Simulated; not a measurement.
# Heat carried by phonons in CaF2 (Fluorite, Fm-3m), part 2 of 3

How well does the lattice of CaF2 (Fluorite) conduct heat?

Experimental results on record:
- thermal conductivity 9.76 W/m/K near room temperature (given in “Predicting the lattice thermal conductivity of solids by solving the Boltzmann transport equation: AFLOW - AAPL an automated, accurate and efficient framework”, 2017, arXiv:1611.05481)

DFT r2SCAN, scalar-relativistic, plane waves, PAW; PAW set soft_1.

So far. Step 2 (A first coarse run): The start is under -1.0 GPa at this level and looks like an insulator or semiconductor on this mesh. Step 4 (Relaxing to small residual forces and stress): The residual pressure is 0.0016 GPa, small enough for phonons. The relaxed cell has a = 5.440 Å (conventional setting).

**6. Third-order constants and the Boltzmann equation**

Pairs of atoms inside the cutoff are displaced in a supercell, the forces give the cubic constants, and these give the three-phonon rates of the Boltzmann equation.

Input file input.yaml:

```yaml
crystal:
  lattice:
    - [0.0, 2.7202378073, 2.7202378073]
    - [2.7202378073, 0.0, 2.7202378073]
    - [2.7202378073, 2.7202378073, 0.0]
  atoms:
    - { symbol: Ca, position: [0.0, 0.0, 0.0] }
    - { symbol: F, position: [0.25, 0.25, 0.25] }
    - { symbol: F, position: [0.75, 0.75, 0.75] }
kpoints:
  mp_grid: { grid: [6, 6, 6] }
hamiltonian:
  xc: r2scan
  pseudopotentials: { kind: paw, paw: { folder: soft_1 } }
scf:
  occupations: { method: fixed }
  lower_state_search: "off"
output:
  eigenvalues: true
phonons:
  method: fd
  dielectric: true
  qmesh: [6, 6, 6]
  temperatures: { t_max: 1000, t_step: 50 }
  qpath:
    path:
      - [[0.0, 0.0, 0.0], [0.5, 0.0, 0.5], [0.5, 0.25, 0.75], [0.375, 0.375, 0.75], [0.0, 0.0, 0.0], [0.5, 0.5, 0.5], [0.625, 0.25, 0.625], [0.5, 0.25, 0.75], [0.5, 0.5, 0.5], [0.375, 0.375, 0.75]]
      - [[0.625, 0.25, 0.625], [0.5, 0.0, 0.5]]
    npoints: 10
  third_order: { supercell: [3, 3, 3], pair_cutoff: 4.611 }
  lattice_thermal_conductivity:
    qmesh: [19, 19, 19]
    temperatures: [100.0, 150.0, 200.0, 300.0, 400.0, 500.0, 600.0, 800.0]
    isotope_mass_variance: [{ species: Ca, variance: 0.0002976 }, { species: F, variance: 0.0 }]
    solution: relaxation_time
```

The run is started by

```bash
$ dft run input.yaml --threads 18 --pin off --max-ram 92160MiB --backend cuda --events-out ev --progress --plain --runs-dir out --max-vram 78GiB
```

Numbers of over 12 decimals in the logs are rounded to 6 here.

Output:

```text
Warning: phonons: the dynamical matrix that this run interpolates holds no multipole term above the dipole-dipole one, and a site of this crystal is no centre of inversion, so its interpolated transverse optical and acoustic branches and sound speeds can stay off near Gamma, and the density of states and the thermodynamics with them. What a run solves at a wave vector of phonons.qpoints, Gamma apart, where the deck admits one, is free of this, and under fd what a larger phonons.supercell samples
Warning: phonons.dielectric: true without phonons.rigid_motions: the static dielectric tensor ε⁰ will be withheld (ε∞, Z* and the rows of modes are given); for a crystal or a slab, whose only rigid motions are the translations, set phonons.rigid_motions: translations
[...]
Crystal: 18 atoms, lattice volume = 241.547 Å³
Basis set: ecut = 500 eV, 6073 PW (Γ), FFT grids on a1, −a1+a2+a3, −a1+a3, exchange–correlation on 240×576×400 points (512 copies of the dense FFT grid, shifted against one another)
Bands: 90, of which v1, the nominal top of the filled ones, is band 72 counted from 1 (71 counted from 0)
Symmetry: 24 space group operations
k-points: 16 of 36
[...]
SCF iter   1: F=-20688.726070 eV  HF=-20688.726070 eV  |F-HF|=7.28e-12  |Δ(HF+E_count)|=         —  Δρ=1.23e-8  dr2=2.13e-13  dr2_τ=4.62e-14  ethr=1.00e-12  ⟨swp⟩=3.0  Hψ=3602  notcnv=0
[...]
SCF iter   2: F=-20688.726070 eV  HF=-20688.726070 eV  |F-HF|=3.64e-12  |Δ(HF+E_count)|=  3.64e-12  Δρ=5.94e-9  dr2=4.46e-14  dr2_τ=6.82e-15  ethr=1.00e-12  ⟨swp⟩=2.0  Hψ=2656  notcnv=0
SCF 1 converged in 2 iterations: F = -20688.726070 eV  dr2 = 4.46e-14
[...]
SCF iter   2: F=-20688.726070 eV  HF=-20688.726070 eV  |F-HF|=3.64e-12  |Δ(HF+E_count)|=  7.28e-12  Δρ=2.89e-9  dr2=1.08e-14  dr2_τ=1.67e-15  ethr=1.00e-12  ⟨swp⟩=3.0  Hψ=2802  notcnv=0
SCF 2 converged in 2 iterations: F = -20688.726070 eV  dr2 = 1.08e-14
[...]
Crystal: 3 atoms, lattice volume = 40.258 Å³
Basis set: ecut = 500 eV, 965 PW (Γ), exchange–correlation on 120×120×120 points (64 copies of the dense FFT grid, shifted against one another)
Bands: 16, of which v1, the nominal top of the filled ones, is band 12 counted from 1 (11 counted from 0)
Symmetry: 48 space group operations
k-points: 30 of 216 (irreducible under 8 space group operations, time reversal used)
[...]
SCF 3 converged in 3 iterations: F = -3448.121005 eV  dr2 = 9.86e-12
[...]
symmetry images taken by strict's conditions (phonons.symmetry_images: auto; settled by no image being taken that strict refuses)
  supercell 10 (6 cells, vectors [1, 0, 0], [0, 1, 0], [0, 0, 6] in multiples of the cell's): 3 displaced members by 0.0025 Å; free energy -20688.726070 eV; taken off its force constants: by the sum rule 1.4e-4, by the symmetrisation 1.1e-4 eV/Å²; Γ matrix within 1.7e-5 eV/Å² of supercell 1's
[...]
q = [0.0000, 0.0000, 0.0000] (star 1, supercell 1; hermiticity 4.56e-17, symmetrization 8.39e-6): -0.00 0.00 0.00 262.63 262.63 262.63 328.03 328.03 328.03
[...]
joined force constants: q→R imaginary residual 1.03e-18
  density of states and harmonic sums: on the 24×24×24 q-mesh, interpolated from the force constants of a 6×6×6 supercell (with the dipole–dipole term)
  largest difference from the sums on the solved wave vectors: F 3.72e-3 eV, S 4.91e-6 and C_V 1.17e-6 eV/K
  zero-point energy: 0.144575 eV/cell   skipped modes (ω ≤ 0): 3   left out of the sums: 2.41e-5 of the cell's modes: C_V's classical limit lies that fraction below 3 k_B per atom; for a crystal, a wire or a layer, F and S can be off by more, and a phonons.interpolated_qmesh denser along its periods is the remedy for the sampling
--- Third-order force constants: 105 member SCFs in a 3×3×3 supercell (pair cutoff 4.611 Å, amplitude 0.03 Å, SCF threshold 1.00e-9 eV, Σ member SCF iterations 840) ---
[...]
sum-rule residual: 3.437e-1 → 1.434e-14 eV/Å³; symmetrization residual: 4.726e-3 eV/Å³; largest sum-rule correction relative to its orbit: 2.339e-1, on the orbit of the block of home site 0 with site 2 of cell (-2, -1, 0) and site 2 of cell (-2, -1, 0), whose norm before the correction was 4.301e-1 eV/Å³
--- Lattice thermal conductivity: 19×19×19 mesh (220 irreducible points), tetrahedron method ---
  three-phonon and isotope scattering only; four-phonon, boundary and, in a metal, phonon-electron scattering are left out
  each conductivity is what the modes' populations carry and what the coherences between them add
  conductivity (a third of the tensor's trace), W/(m K), in the relaxation-time approximation:
       T (K)   relaxation time
      100.00           44.4711
      150.00           25.2855
      200.00           18.3103
      300.00           12.1410
      400.00            9.2106
      500.00            7.4790
      600.00            6.3325
      800.00            4.9069
```

The job ended after 13 min (1 × NVIDIA GB200 with 18 threads of Arm Neoverse V2, shared host; peak memory 2.2 GiB; 27 min of CPU time).

This step gave:

* lowest frequency on the path: 0 cm⁻¹
* zero-point energy: 0.1446 eV/cell
* point group: m-3m
* highest frequency: 475.6 cm⁻¹
* Debye temperature from the second moment: 506 K
* κ at 300 K (relaxation time): 12.14 W/m/K
* dipole term: run
* mean free path at half of κ: 8.67 nm
* share of κ above the three lowest branches: 0.279
* third-order blocks: 2139
* periodic aliases dropped: 324
* largest relative sum-rule correction: 0.2339
* displaced cells, third order: 105

LO-TO term included. The phonon branches at the labelled points (cm⁻¹):

| point | branch 1 | branch 2 | branch 3 | branch 4 | branch 5 | branch 6 | branch 7 | branch 8 | branch 9 |
| --- | --- | --- | --- | --- | --- | --- | --- | --- | --- |
| Γ | 0 | 0 | 0 | 263 | 263 | 328 | 328 | 328 | 476 |
| halfway | 101 | 101 | 208 | 246 | 246 | 261 | 333 | 333 | 450 |
| X | 143 | 186 | 186 | 194 | 194 | 324 | 339 | 339 | 396 |
| halfway | 150 | 180 | 198 | 215 | 218 | 306 | 323 | 345 | 389 |
| W | 162 | 170 | 201 | 260 | 260 | 280 | 280 | 355 | 379 |
| halfway | 158 | 184 | 193 | 244 | 246 | 284 | 306 | 349 | 382 |
| K | 154 | 184 | 214 | 214 | 241 | 292 | 326 | 336 | 384 |
| halfway | 111 | 124 | 197 | 250 | 282 | 293 | 295 | 335 | 427 |
| Γ | 0 | 0 | 0 | 263 | 263 | 328 | 328 | 328 | 476 |
| halfway | 99 | 99 | 167 | 266 | 266 | 314 | 314 | 316 | 439 |
| L | 145 | 145 | 260 | 282 | 282 | 287 | 287 | 338 | 352 |
| halfway | 159 | 180 | 217 | 250 | 253 | 297 | 310 | 339 | 368 |
| U | 154 | 184 | 214 | 214 | 241 | 292 | 326 | 336 | 384 |
| halfway | 158 | 184 | 193 | 244 | 246 | 284 | 306 | 349 | 382 |
| W | 162 | 170 | 201 | 260 | 260 | 280 | 280 | 355 | 379 |
| halfway | 164 | 186 | 206 | 235 | 278 | 285 | 301 | 345 | 371 |
| L | 145 | 145 | 260 | 282 | 282 | 287 | 287 | 338 | 352 |
| halfway | 159 | 180 | 217 | 250 | 253 | 297 | 310 | 339 | 368 |
| K | 154 | 184 | 214 | 214 | 241 | 292 | 326 | 336 | 384 |
| jump to U | 154 | 184 | 214 | 214 | 241 | 292 | 326 | 336 | 384 |
| halfway | 147 | 191 | 193 | 193 | 209 | 315 | 336 | 338 | 392 |
| X | 143 | 186 | 186 | 194 | 194 | 324 | 339 | 339 | 396 |

The phonon branches as a text plot (rows in cm⁻¹):

```
    466 |****                  ******
    446 |    **               *      **
    426 |      *             *
    406 |       *           *          *
    386 |        ***********            *    ********       *****
    367 |                                *  *        **   **
    347 |       *********  **             ***  *************   **
    327 |******* ***    ***  *********  **   ***            *****
    307 |  *    *  **  *   *  **      **   **   *    ***  **  **
    287 |   *        *****  **          ****************** ***
    268 |**  * *     **   **  ***********  *     ***   ****
    248 |  ****      ***********        *** ****** ** ** *****
    228 |     **    *   * * *          *   * ***     **   * ***
    208 |    * **  **** **                  *  *  *  *     *  **
    188 |        ***   ***   *              *  *** ***     * ****
    168 |   *   *   ***   *   *       *    ****  ******   ***
    149 |      ******  ******            ***   **     *****  ****
    129 |  *  *             ** *     * **
    109 |    *               **     * *
     89 | * *                 ***    *
     69 |  *                   *    *
     50 |**                     **
     30 |*                       * *
     10 |                         *
         Γ       X    W  K        Γ      L     U  W     L   K|U X
```

Lattice thermal conductivity, RTA xx against temperature:

```csv
temperature (K),"lattice thermal conductivity, RTA xx (W/m/K)"
100,44.5
150,25.3
200,18.3
300,12.1
400,9.21
500,7.48
600,6.33
800,4.91
```

The modes has structure finer than the step of the table below, so its rows give means over 20 cm⁻¹, whole bins alone (the curve runs from -10 to 498 cm⁻¹). Peaks (cm⁻¹: height): Ca 159.5: 0.0159, 249.1: 0.0207, 287.4: 0.0181; F 162.7: 0.0231, 335.4: 0.0517, 380.2: 0.0213.

Phonopy on the run's constants, 19x19x19 mesh, Gaussian sigma 3.6 cm⁻¹. Modes against wavenumber; means over each step; values in 1/cm⁻¹/cell:

```
wavenumber (cm⁻¹)       Ca        F
                0   1.1e-5   9.8e-6
               20   1.3e-4   1.2e-4
               40   5.2e-4   4.9e-4
               60  0.00113  0.00105
               80  0.00210  0.00190
              100  0.00370  0.00323
              120  0.00615  0.00505
              140   0.0115  0.00919
              160   0.0153   0.0205
              180   0.0122   0.0172
              200  0.00718   0.0110
              220   0.0104   0.0163
              240   0.0194   0.0219
              260   0.0174   0.0270
              280   0.0166   0.0259
              300  0.00964   0.0257
              320  0.00235   0.0312
              340  0.00208   0.0410
              360   7.1e-4  0.00578
              380  0.00211   0.0160
              400  0.00282  0.00977
              420  0.00269  0.00478
              440  0.00222  0.00300
              460  0.00144  0.00168
              480   1.9e-4   2.0e-4
```

Distinct triplets, nearest first. Third order norms, by row:

```
   sites  side 1 (Å)  side 2 (Å)  side 3 (Å)  norm of the 27 components (eV/Å³)
Ca-Ca-Ca           0           0           0                                  0
   F-F-F           0           0           0                              30.37
  Ca-F-F           0        2.36        2.36                              14.16
 Ca-F-Ca           0        2.36        2.36                              14.47
  Ca-F-F        2.36        2.36        2.72                              0.343
   F-F-F           0        2.72        2.72                              3.897
  Ca-F-F        2.36        2.36        3.85                              0.379
 Ca-F-Ca        2.36        2.36        3.85                              0.552
   F-F-F        2.72        2.72        3.85                              0.087
Ca-Ca-Ca           0        3.85        3.85                              1.794
Ca-Ca-Ca        3.85        3.85        3.85                              0.126
   F-F-F           0        3.85        3.85                              0.445
   F-F-F        3.85        3.85        3.85                              0.009
   F-F-F        3.85        3.85        3.85                              0.032
  Ca-F-F        2.36        2.72        4.51                              0.222
  Ca-F-F        2.36        3.85        4.51                              0.071
 Ca-F-Ca        2.36        3.85        4.51                              0.141
  Ca-F-F           0        4.51        4.51                              0.394
  Ca-F-F        3.85        4.51        4.51                              0.018
  Ca-F-F        3.85        4.51        4.51                              0.012
  Ca-F-F        2.72        4.51        4.51                              0.037
 Ca-F-Ca        3.85        4.51        4.51                              0.043
 Ca-F-Ca        3.85        4.51        4.51                              0.016
 Ca-F-Ca           0        4.51        4.51                              0.396
```

Born charge (rows field, columns displacement) (e), principal values of the symmetric part by kind of site:

| atom | atoms with these values | low | middle | high | mean |
| --- | --- | --- | --- | --- | --- |
| Ca1 | 1 | 2.34 | 2.34 | 2.34 | 2.34 |
| F2 | 2 | -1.17 | -1.17 | -1.17 | -1.17 |

In full for F2:

```
-1.17  0.00  0.00
 0.00 -1.17  0.00
 0.00  0.00 -1.17
```

RTA, 300 K. Kappa by branch, by row:

```csv
branch (by rank),mean frequency (THz),mean rms speed (km/s),median lifetime (ps),share of kappa
1,4.19,2.26,1.52,0.149
2,4.57,2.63,2.19,0.281
3,6.08,3.41,1.67,0.291
4,7.29,1.78,1.61,0.056
5,7.68,2.33,1.58,0.09
6,8.59,2.21,1.32,0.075
7,9.35,1.93,0.998,0.039
8,10.12,0.94,0.883,0.008
9,12.04,2.14,0.269,0.011
```

The spectral kappa at 300 K, relaxation time (W/m/K/THz) by frequency; read off at these points:

frequency (THz), spectral kappa at 300 K, relaxation time (W/m/K/THz) and a bar:
```
     0.25       0.00 
     0.75       1.07 ################
     1.25       2.03 ##############################
     1.75       1.36 ####################
     2.25       1.34 ####################
     2.75       1.44 #####################
     3.25       1.04 ###############
     3.75       1.44 #####################
     4.25       1.33 ####################
     4.75       1.44 #####################
     5.25       1.27 ###################
     5.75       1.20 ##################
     6.25       1.20 ##################
     6.75       1.11 ################
     7.25       1.12 #################
     7.75       1.36 ####################
     8.25       1.45 #####################
     8.75       0.93 ##############
     9.25       0.56 ########
     9.75       0.23 ###
    10.25       0.11 ##
    10.75       0.03 
    11.25       0.06 #
    11.75       0.08 #
    12.25       0.04 #
    12.75       0.02 
    13.25       0.01 
    13.75       0.01 
    14.25       0.00
```

Relaxation-time solution. Share of κ carried by shorter paths against mean free path:

| mean free path (nm) | 100 K | 300 K | 800 K |
| --- | --- | --- | --- |
| 0.316 | 0 | 0 | 0.013 |
| 0.464 | 0 | 0.002 | 0.024 |
| 0.681 | 0 | 0.007 | 0.045 |
| 1 | 0 | 0.014 | 0.107 |
| 2.15 | 0.001 | 0.054 | 0.403 |
| 3.16 | 0.002 | 0.127 | 0.538 |
| 4.64 | 0.005 | 0.282 | 0.645 |
| 6.81 | 0.012 | 0.411 | 0.717 |
| 10 | 0.027 | 0.553 | 0.771 |
| 14.7 | 0.058 | 0.637 | 0.819 |
| 21.5 | 0.125 | 0.706 | 0.854 |
| 46.4 | 0.325 | 0.803 | 0.907 |
| 68.1 | 0.406 | 0.84 | 0.929 |
| 100 | 0.487 | 0.874 | 0.949 |
| 147 | 0.565 | 0.914 | 1 |
| 215 | 0.625 | 0.922 | 1 |
| 316 | 0.678 | 0.963 | 1 |
| 464 | 0.751 | 1 | 1 |
| 1000 | 0.838 | 1 | 1 |
| 1470 | 0.858 | 1 | 1 |
| 2150 | 0.881 | 1 | 1 |
| 3160 | 1 | 1 | 1 |

[end of part 2 of 3]

[Logs are printed without paths, hosts, clocks, repeated set-up lines and the standing remarks that a program may print on its own settings, such as how far it seeks lower states.]

[Hosts, paths, dates, database ids (printed as entryN), source tags and the programs' standing remarks are cut or masked in the printed files.]

[A step with changed settings may run another functional than the one named; its input shows which.]
